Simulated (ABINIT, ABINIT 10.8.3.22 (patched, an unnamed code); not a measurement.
## BAs (F-43m): changed settings of a GW run in ABINIT

Aim: change inputs of a GW run on BAs (F-43m) and see what moves.

Program: ABINIT 10.8.3.22 (patched build). Level of theory: LDA and many-body steps on it, plane waves. Results are calculated unless marked as measured.

## Step 1: Starting point

The structure is cubic, space group F-43m (No. 216). The conventional cell has a = 4.777 Å, b = 4.777 Å, c = 4.777 Å, α = 90.00°, β = 90.00°, γ = 90.00°. Nearest to B lie 4 As at 2.07 Å. Nearest to As lie 4 B at 2.07 Å. Farther neighbours are not listed.

Coordinates:

```cif
data_structure
_symmetry_space_group_name_H-M 'F-43m'
_symmetry_Int_Tables_number 216
_cell_length_a 4.7770
_cell_length_b 4.7770
_cell_length_c 4.7770
_cell_angle_alpha 90.000
_cell_angle_beta 90.000
_cell_angle_gamma 90.000
_cell_volume 109.01
loop_
_atom_site_label
_atom_site_type_symbol
_atom_site_symmetry_multiplicity
_atom_site_Wyckoff_symbol
_atom_site_fract_x
_atom_site_fract_y
_atom_site_fract_z
_atom_site_occupancy
B1 B 4 a 0.00000 0.00000 0.00000 1
As1 As 4 d 0.25000 0.25000 0.75000 1
```

The cell and positions come from the Crystallography Open Database and are kept as given unless a step says otherwise.

## Step 2: Screening, 4×4×4 mesh, 42 bands, screening to 141.5 eV

This step: ABINIT 10.8.3.22 (patched build); RPA screening on LDA, plane waves, norm-conserving pseudopotentials.

The RPA dielectric matrix is built and inverted for each q.

run.abi reads:

```
acell 3*1.0 Angstrom
rprim 
  -0.000000000000 2.388500000000 2.388500000000
  2.388500000000 -0.000000000000 2.388500000000
  2.388500000000 2.388500000000 -0.000000000000
ntypat 2
znucl 5 33
natom 2
typat 1 2
xred 
  0.000000000000 0.000000000000 0.000000000000
  0.250000000000 0.250000000000 0.250000000000
pp_dirpath "pseudos"
pseudos "B.upf, As.upf"
ecut 34
ngkpt 4 4 4
nshiftk 1
shiftk 0 0 0
kptopt 1
chksymbreak 0
istwfk *1
occopt 1
irdwfk 1
optdriver 3
nband 42
ecuteps 5.2
inclvkb 2
awtr 1
symchi 1
indata_prefix "in"
outdata_prefix "out"
tmpdata_prefix "tmp"
```

Started as:

```
> abinit run.abi > log
```

Log:

```text
.Version 10.8.3.22 of ABINIT. v10.8.2 released Aug 2026.

 Symmetries : space group F-4 3 m (#216); Bravais cF (face-center cubic)
[... echo of the input left out ...]
== DATASET  1 ==================================================================
-   mpi_nproc: 1, omp_nthreads: -1 (-1 if OMP is not activated)

--- !DatasetInfo
iteration_state: {dtset: 1, }
dimensions: {natom: 2, nkpt: 8, mband: 42, nsppol: 1, nspinor: 1, nspden: 1, mpw: 1807, }
cutoff_energies: {ecut:  34.0, pawecutdg:  -1.0, }
electrons: {nelect:   1.80000000E+01, charge:   0.00000000E+00, occopt:   1.00000000E+00, tsmear:   1.00000000E-02, }

 SCREENING: Calculation of the susceptibility and dielectric matrices

 Based on a program developped by R.W. Godby, V. Olevano, G. Onida, and L. Reining.
 Incorporated in ABINIT by V. Olevano, G.-M. Rignanese, and M. Torrent.
.Using double precision arithmetic ; gwpc =  8

[... cell and pseudopotentials left out ...]
--------------------------------------------------------------------------------

 ==== K-mesh for the wavefunctions ====
 Number of points in the irreducible wedge :     8
[... list of points left out ...]
 Together with 24 symmetry operations and time-reversal symmetry
 yields    64 points in the full Brillouin Zone.

 ==== Q-mesh for the screening function ====
 Number of points in the irreducible wedge :     8
[... list of points left out ...]
 Together with 24 symmetry operations and time-reversal symmetry
 yields    64 points in the full Brillouin Zone.

 setmesh: FFT mesh size selected  =    24x   24x   24
          total number of points  =        13824

 vcoul_init : cutoff-mode = AUXILIARY_FUNCTION
 q-points for optical limit:   1
     1)      0.000010    0.000020    0.000030

- screening: taking advantage of time-reversal symmetry
- Maximum band index for partially occupied states nbvw = 9
- Remaining bands to be divided among processors   nbcw = 33
- Number of bands treated by each node ~33

 Number of electrons calculated from density =   18.0000; Expected =   18.0000
 average of density, n =  0.097875
 r_s =    1.3461
 omega_plasma =   30.1780 [eV]

 calculating chi0 at frequencies [eV] :
  1    0.000000E+00    0.000000E+00
  2    0.000000E+00    3.017802E+01

--------------------------------------------------------------------------------
  q-point number  1        q = ( 0.000000, 0.000000, 0.000000) [r.l.u.]
--------------------------------------------------------------------------------
[... chi0 elements left out ...]
 For q-point:  0.000010 0.000020 0.000030
  dielectric constant =  14.1009
  dielectric constant without local fields =  15.4648

  Average fulfillment of the sum rule on Im[epsilon] for q-point    1 :     44.42  [%]
[... wings left out ...]
  q-point number  2        q = ( 0.250000, 0.000000, 0.000000) [r.l.u.]
--------------------------------------------------------------------------------
[... chi0 elements left out ...]
  Average fulfillment of the sum rule on Im[epsilon] for q-point    2 :     57.71  [%]

 [... 6 further q-points ...]
```

The job ended after 12 s (1 MPI rank of Arm Neoverse V1, shared host; peak memory 0.14 GiB).

Numbers from this step:

| Quantity | Value |
| --- | --- |
| ε∞ with local fields, on this mesh, along the program's q direction | 14.10 |
| the same without local fields | 15.46 |
| plasma frequency | 30.18 eV |
| plane waves in the screening matrix | 113 |

Local fields lower ε∞ by 9 %. On a Γ-centred mesh this coarse the value itself is usually too large, while a short band sum pulls it down.

## Step 3: Base

The self-energy is evaluated for the states that the input lists, and the levels follow from it, in one-shot runs by the linearised quasiparticle equation.

This step: G0W0 on LDA, plane waves, norm-conserving pseudopotentials.

run.abi, as its differences from that of step 2:

```diff
@@ -23,8 +23,17 @@
 irdwfk 1
-optdriver 3
+optdriver 4
 nband 42
+gwcalctyp 0
+ecutsigx 34
+symsigma 1
+nkptgw 2
+kptgw 
+  0.0000000000 0.0000000000 0.0000000000
+  0.5000000000 0.5000000000 0.0000000000
+bdgw 
+  7 12
+  8 11
 ecuteps 5.2
-inclvkb 2
-awtr 1
-symchi 1
+irdscr 1
+ppmodel 1
 indata_prefix "in"
```

Started as:

```
> abinit run.abi > log
```

Log:

```text
.Version 10.8.3.22 of ABINIT. v10.8.2 released Aug 2026.

 Symmetries : space group F-4 3 m (#216); Bravais cF (face-center cubic)
[... echo of the input left out ...]
== DATASET  1 ==================================================================
-   mpi_nproc: 1, omp_nthreads: -1 (-1 if OMP is not activated)

--- !DatasetInfo
iteration_state: {dtset: 1, }
dimensions: {natom: 2, nkpt: 8, mband: 42, nsppol: 1, nspinor: 1, nspden: 1, mpw: 1807, }
cutoff_energies: {ecut:  34.0, pawecutdg:  -1.0, }
electrons: {nelect:   1.80000000E+01, charge:   0.00000000E+00, occopt:   1.00000000E+00, tsmear:   1.00000000E-02, }

 SIGMA: Calculation of the GW corrections

 Based on a program developped by R.W. Godby, V. Olevano, G. Onida, and L. Reining.
 Incorporated in ABINIT by V. Olevano, G.-M. Rignanese, and M. Torrent.
.Using double precision arithmetic ; gwpc =  8

[... cell and pseudopotentials left out ...]
--------------------------------------------------------------------------------

 ==== K-mesh for the wavefunctions ====
 Number of points in the irreducible wedge :     8
[... list of points left out ...]
 Together with 24 symmetry operations and time-reversal symmetry
 yields    64 points in the full Brillouin Zone.

 ==== Q-mesh for screening function ====
 Number of points in the irreducible wedge :     8
[... list of points left out ...]
 Together with 24 symmetry operations and time-reversal symmetry
 yields    64 points in the full Brillouin Zone.

 vcoul_init : cutoff-mode = AUXILIARY_FUNCTION
 q-points for optical limit:   1
     1)      0.000010    0.000020    0.000030
 setmesh: FFT mesh size selected  =    36x   36x   36
          total number of points  =        46656

 Number of electrons calculated from density =   18.0000; Expected =   18.0000
 average of density, n =  0.097875
 r_s =    1.3461
 omega_plasma =   30.1780 [eV]

 === KS Band Gaps ===
  >>>> For spin  1
   Minimum direct gap =   3.2646 [eV], located at k-point      :   0.0000  0.0000  0.0000
   Fundamental gap    =   1.3515 [eV], Top of valence bands at :   0.0000  0.0000  0.0000
                                       Bottom of conduction at :   0.5000  0.5000  0.0000
 SIGMA fundamental parameters:
 PLASMON POLE MODEL  1
 number of plane-waves for SigmaX                 1807
 number of plane-waves for SigmaC and W            113
 number of plane-waves for wavefunctions          1807
 number of bands                                    42
 number of independent spin polarizations            1
 number of spinorial components                      1
 number of k-points in IBZ                           8
 number of q-points in IBZ                           8
 number of symmetry operations                      24
 number of k-points in BZ                           64
 number of q-points in BZ                           64
 number of frequencies for dSigma/dE                 9
 frequency step for dSigma/dE [eV]                0.25
 number of omega for Sigma on real axis              0
 max omega for Sigma on real axis  [eV]           0.00
 zcut for avoiding poles [eV]                     0.10

 EPSILON^-1 parameters (SCR file):
 dimension of the eps^-1 matrix on file            113
 dimension of the eps^-1 matrix used               113
 number of plane-waves for wavefunctions          1807
 number of bands                                    42
 number of q-points in IBZ                           8
 number of frequencies                               2
 number of real frequencies                          1
 number of imag frequencies                          1

 matrix elements of self-energy operator (all in [eV])

 Perturbative Calculation

--- !SelfEnergy_ee
iteration_state: {dtset: 1, }
kpoint     : [   0.000,    0.000,    0.000, ]
spin       : 1
KS_gap     :    3.265
QP_gap     :    4.110
Delta_QP_KS:    0.846
data: !SigmaeeData |
     Band     E0 <VxcDFT>   SigX SigC(E0)      Z dSigC/dE  Sig(E)    E-E0       E
        7   6.440 -13.886 -15.788   1.512   0.806  -0.241 -14.200  -0.315   6.126
        8   6.440 -13.886 -15.788   1.512   0.806  -0.241 -14.200  -0.315   6.126
        9   6.440 -13.886 -15.788   1.512   0.806  -0.241 -14.200  -0.315   6.126
       10   9.705 -12.825  -8.273  -3.896   0.809  -0.237 -12.294   0.531  10.236
       11   9.705 -12.825  -8.273  -3.896   0.809  -0.237 -12.294   0.531  10.236
       12   9.705 -12.825  -8.273  -3.896   0.809  -0.237 -12.294   0.531  10.236

--- !SelfEnergy_ee
iteration_state: {dtset: 1, }
kpoint     : [   0.500,    0.500,    0.000, ]
spin       : 1
KS_gap     :    5.421
QP_gap     :    6.662
Delta_QP_KS:    1.242
data: !SigmaeeData |
     Band     E0 <VxcDFT>   SigX SigC(E0)      Z dSigC/dE  Sig(E)    E-E0       E
        8   2.371 -12.908 -16.448   2.751   0.792  -0.263 -13.533  -0.625   1.746
        9   2.371 -12.908 -16.448   2.751   0.792  -0.263 -13.533  -0.625   1.746
       10   7.792 -11.361  -6.620  -3.989   0.820  -0.220 -10.744   0.617   8.408
       11   7.889 -11.104  -6.492  -3.963   0.817  -0.224 -10.574   0.529   8.419

== END DATASET(S) ==============================================================
================================================================================

 -outvars: echo values of variables after computation  --------
           etotal      0.0000000000E+00
            nband          42
             nkpt           8
          spgroup         216
 [... the other variables as echoed above ...]

 Calculation completed.
```

Elapsed: 5.3 s, on 1 MPI rank; peak memory 0.15 GiB.

This step gave:

```yaml
g0w0_gap_on_the_points_computed: 2.282 eV
starting_gap_on_the_mesh: 1.352 eV
k_of_the_valence_top: 0, 0, 0
k_of_the_conduction_bottom: 0.5, 0.5, 0
z_at_the_valence_top: 0.806
z_at_the_conduction_bottom: 0.82
least_direct_g0w0_gap_on_the_computed_points: 4.11 eV
```

The gap on the mesh goes from 1.35 eV to 2.28 eV, a correction of +0.93 eV.

## Step 4: Contour deformation on a plasmon-pole file

run.abi, as its differences from that of step 3:

```diff
@@ -25,3 +25,3 @@
 nband 42
-gwcalctyp 0
+gwcalctyp 2
 ecutsigx 34
@@ -37,3 +37,2 @@
 irdscr 1
-ppmodel 1
 indata_prefix "in"
```

Started as:

```
> abinit run.abi > log
```

Log:

```text
.Version 10.8.3.22 of ABINIT. v10.8.2 released Aug 2026.

 Symmetries : space group F-4 3 m (#216); Bravais cF (face-center cubic)
================================================================================
 Values of the parameters that define the memory need of the present run
     intxc =       0    ionmov =       0      iscf =       7    lmnmax =       6
     lnmax =       6     mgfft =      36  mpssoang =       3    mqgrid =    3001
     natom =       2  nloc_mem =       1    nspden =       1   nspinor =       1
    nsppol =       1      nsym =      24    n1xccc =    2501    ntypat =       2
    occopt =       1   xclevel =       1
-    mband =          42        mffmem =           1         mkmem =           8
       mpw =        1807          nfft =       46656          nkpt =           8
================================================================================
  Rough estimation (10% accuracy) of disk space for files :
================================================================================

--------------------------------------------------------------------------------
------------- Echo of variables that govern the present computation ------------
--------------------------------------------------------------------------------
 -outvars: echo values of preprocessed input variables --------
            acell      1.8897261259E+00  1.8897261259E+00  1.8897261259E+00 Bohr

             bdgw           7      12       8      11
      chksymbreak           0
             ecut      3.40000000E+01 Hartree
          ecuteps      5.20000000E+00 Hartree
         ecutsigx      3.40000000E+01 Hartree
          ecutwfn      3.40000000E+01 Hartree
-          fftalg         112
        gwcalctyp           2
           irdscr           1
[...]
1)      0.000010    0.000020    0.000030
 setmesh: FFT mesh size selected  =    36x   36x   36
          total number of points  =        46656

 Number of electrons calculated from density =   18.0000; Expected =   18.0000
 average of density, n =  0.097875
 r_s =    1.3461
 omega_plasma =   30.1780 [eV]

 === KS Band Gaps ===
  >>>> For spin  1
   Minimum direct gap =   3.2646 [eV], located at k-point      :   0.0000  0.0000  0.0000
   Fundamental gap    =   1.3515 [eV], Top of valence bands at :   0.0000  0.0000  0.0000
                                       Bottom of conduction at :   0.5000  0.5000  0.0000
 SIGMA fundamental parameters:
 CONTOUR DEFORMATION
 number of plane-waves for SigmaX                 1807
 number of plane-waves for SigmaC and W            113
 number of plane-waves for wavefunctions          1807
 number of bands                                    42
 number of independent spin polarizations            1
 number of spinorial components                      1
 number of k-points in IBZ                           8
 number of q-points in IBZ                           8
 number of symmetry operations                      24
 number of k-points in BZ                           64
 number of q-points in BZ                           64
 number of frequencies for dSigma/dE                 9
 frequency step for dSigma/dE [eV]                0.25
 number of omega for Sigma on real axis              0
 max omega for Sigma on real axis  [eV]           0.00
 zcut for avoiding poles [eV]                     0.10

 EPSILON^-1 parameters (SCR file):
 dimension of the eps^-1 matrix on file            113
 dimension of the eps^-1 matrix used               113
 number of plane-waves for wavefunctions          1807
 number of bands                                    42
 number of q-points in IBZ                           8
 number of frequencies                               2
 number of real frequencies                          1
 number of imag frequencies                          1

 matrix elements of self-energy operator (all in [eV])

 Perturbative Calculation

--- !ERROR
message: |
    Fatal error

--- from the log ---
Fatal error
```

Wall time 2.3 s (1 MPI rank); peak memory 0.14 GiB.

The run stopped with an error after 2.3 s.

The fault put into this input: contour deformation on a plasmon-pole file.

## Step 5: Side by side

Times are wall times on 1 MPI rank of Arm Neoverse V1, shared host, good to a factor of about two. A run's time includes the screening step that it read.

```csv
run,mesh,bands,screening cutoff (eV),DFT gap (eV),gap on the mesh (eV),direct (eV),ε∞ used,time
base,4×4×4,42,141.5,1.352,2.282,4.110,14.10,18 s
```

## Step 6: Outcome

```yaml
base: 2.282 eV
known_limits: not at the basis limit; exchange with frozen shells missing; no spin-orbit coupling; coarse k mesh
```

In words: Bands and cutoff are finite, so the gap is not at the basis limit. The miss can reach some tenths of an eV and take either sign; the mesh is an error of its own. In the G0W0 run levels were corrected at 2 k points alone, so a gap called «on the mesh» is the least over those, and an edge elsewhere would be missed. A denser mesh or path gives a starting gap of 1.16 eV: the GW mesh misses a band edge, so its gaps are not the fundamental one. The 4×4×4 mesh is coarse for this cell, which bears on the long-range parts of exchange and screening. The norm-conserving file of at least one element keeps a d shell over frozen s and p shells of the same row. Exchange with those shells is missing from the self-energy, an error of 0.3 to 0.9 eV in cases checked, whose sign depends on which edge lies on those atoms. The many-body steps are scalar-relativistic: spin-orbit coupling is not in them.

[Paths, hosts, dates, memory and timing lines, banners, echoed tables and standing remarks are left out of the program output.]

[Logs are printed without paths, hosts, clocks, repeated set-up lines and the standing remarks that a program may print on its own settings, such as how far it seeks lower states.]

[Runs of the session that timed out or met a known fault of the program may be left out.]

[Hosts, paths, dates, database ids (printed as entryN), source tags and the programs' standing remarks are cut or masked in the printed files.]

[G0W0 gaps are taken among the corrected bands and points alone; a level outside them can change the order at an edge.]

[Where the unnamed code stands beside ABINIT at settings called matched, ABINIT's density can come from a denser mesh and the files from another edition; pairs whose starting gaps differed by over 0.03 eV were left out, so agreement reads better than it is.]
